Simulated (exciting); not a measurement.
Consider TlF, space group Fm-3m.

```
Tl F
1.0
     0.00000    2.77412    2.77412
     2.77412    0.00000    2.77412
     2.77412    2.77412    0.00000
Tl F
1 1
Direct
  0.00000 0.00000 0.00000
  0.50000 0.50000 0.50000
```

Absorber: atom 2, with 6 Tl at 2.77 Å (octahedral, site symmetry m-3m). Method: exciting, all-electron LAPW+lo, LDA, exchange and screened direct term (singlet BSE), 5×5×5 shifted k points, 17 conduction bands, |G+q| up to 3 bohr⁻¹, full RPA screening with nempty = 39, Lorentzian half width 0.45 eV.

Question: What does the F K spectrum look like, and is there a bound core exciton?

Bound core exciton? Undecided on this mesh: the first bright state (over 5 % of the brightest) lies at -0.14 eV from the Kohn–Sham onset and at -0.27 eV from the lowest bare transition of its own mesh; weaker or dark states reach down to -0.38 eV. Maxima (height): 0.7 eV (1.00), 2.4 eV (0.41), 13.2 eV (0.46) and 21.4 eV (0.25).

Energy from the Kohn–Sham onset, core level to the lowest empty state found on the meshes used; Im ε in relative units:

```tsv
E (eV)	Im ε
-3.5	0.02
-3.0	0.03
-2.5	0.03
-2.0	0.05
-1.5	0.07
-1.0	0.11
-0.5	0.21
0.0	0.49
0.5	0.93
1.0	0.88
1.5	0.53
2.0	0.39
2.5	0.40
3.0	0.36
3.5	0.32
4.0	0.29
4.5	0.25
5.0	0.16
5.5	0.10
6.0	0.07
6.5	0.06
7.0	0.05
7.5	0.04
8.0	0.05
8.5	0.06
9.0	0.08
9.5	0.11
10.0	0.13
10.5	0.17
11.0	0.24
11.5	0.34
12.0	0.36
12.5	0.40
13.0	0.45
13.5	0.45
14.0	0.41
14.5	0.37
15.0	0.32
15.5	0.24
16.0	0.19
16.5	0.19
17.0	0.19
17.5	0.17
18.0	0.16
18.5	0.14
19.0	0.13
19.5	0.14
20.0	0.15
20.5	0.17
21.0	0.22
21.5	0.25
```

With 125 k points the binding energies are rough. The kernel cutoff is low for a compact core orbital, so the effect of exchange is a lower bound. The zero comes from the unshifted 4×4×4 ground-state mesh; it is exact only where the band minimum lies on that mesh. The Kohn–Sham onset, 650 eV, is no photon energy: the scale needs a rigid shift. No quasiparticle correction widens the gap or stretches the bands. Vibrations and energy-dependent lifetimes are left out. The structure is a Materials Project entry, computed there, and may be a hypothetical form.

Wall times in the study that this comes from, which may hold more runs than are used here (exciting, LDA, LAPW, TlF, 2 atoms), all on 4 MPI ranks of Intel Xeon at 2.70GHz, shared host:

| run | k-mesh | empty bands | runs | wall time |
| --- | --- | --- | --- | --- |
| SCF | 4×4×4 | – | 2 | 24 s each |
| core-level BSE | 5×5×5 | 17 | 1 | 16 min |

Each time is that of one step. Some steps read the files of earlier runs, which need not all be listed here.

[Banner, clock and machine lines of the logs are left out without a mark of their own.]

[Logs are printed without paths, hosts, clocks, repeated set-up lines and the standing remarks that a program may print on its own settings, such as how far it seeks lower states.]

[Hosts, paths, dates, database ids (printed as entryN), source tags and the programs' standing remarks are cut or masked in the printed files.]
